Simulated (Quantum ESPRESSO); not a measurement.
# CaF2 (Fluorite): pressure against volume, fitted and tested on a withheld row

System: CaF2 (Fluorite), 1 Ca and 2 F in the cell, space group Fm-3m. From the study “CaF2 (Fluorite): a worked LO-TO splitting”.

Method: DFT LDA, scalar-relativistic, plane waves, PseudoDojo norm-conserving pseudopotentials (Quantum ESPRESSO 7.5). Settings shared by all rows: cutoff 92 Ry, 8×8×8 k-mesh, fixed occupations, SCF threshold 1.00e-12 Ry.

Each row is one run; the cell is scaled evenly and the fractional positions agree within 0.0002.

Results; the value marked ? is withheld (times on 4 MPI ranks of Arm Neoverse V1, shared host):

| volume (Å³/atom) | pressure (GPa) | time |
| --- | --- | --- |
| 11.797 | 7.24 | 13 s |
| 12.174 | ? | 13 s |
| 12.55 | -0.01 | 14 s |
| 12.927 | -2.82 | 15 s |
| 13.303 | -5.20 | 13 s |

Q: Choose a law, fit it, and give the withheld pressure (volume = 12.174 Å³/atom).

**Law.** The bulk modulus is B = −dP/d ln V, and it changes with volume, so the pressure is fitted as a parabola in u = ln(V/12.55). In symbols, P = c0 + c1 u + c2 u², with pressure in GPa.

**Fit.** Least squares on 4 rows gives c0 = 6.3165e-4, c1 = -102.646 and c2 = 231.529.

| volume (Å³/atom) | u | computed | fit | computed − fit |
| --- | --- | --- | --- | --- |
| 11.797 | -0.061875 | 7.24 | 7.238 | 0.002 |
| 12.55 | 0 | -0.01 | 0.001 | -0.011 |
| 12.927 | 0.029597 | -2.82 | -2.835 | 0.015 |
| 13.303 | 0.058269 | -5.20 | -5.194 | -0.006 |

At V = 12.55, where u = 0, the slope gives B = −dP/d ln V = 103 GPa. The fit crosses zero pressure at u = 6.2e-6, V = 12.55 Å³/atom.

**Prediction.** At volume = 12.174 Å³/atom, u = -0.030418, so the law predicts 3.337 GPa. The computed value is 3.31 GPa, 0.027 below the prediction (0.8 % of it). The row lies between fitted rows, so this is an interpolation.

[Hosts, paths, dates, database ids (printed as entryN), source tags and the programs' standing remarks are cut or masked in the printed files.]
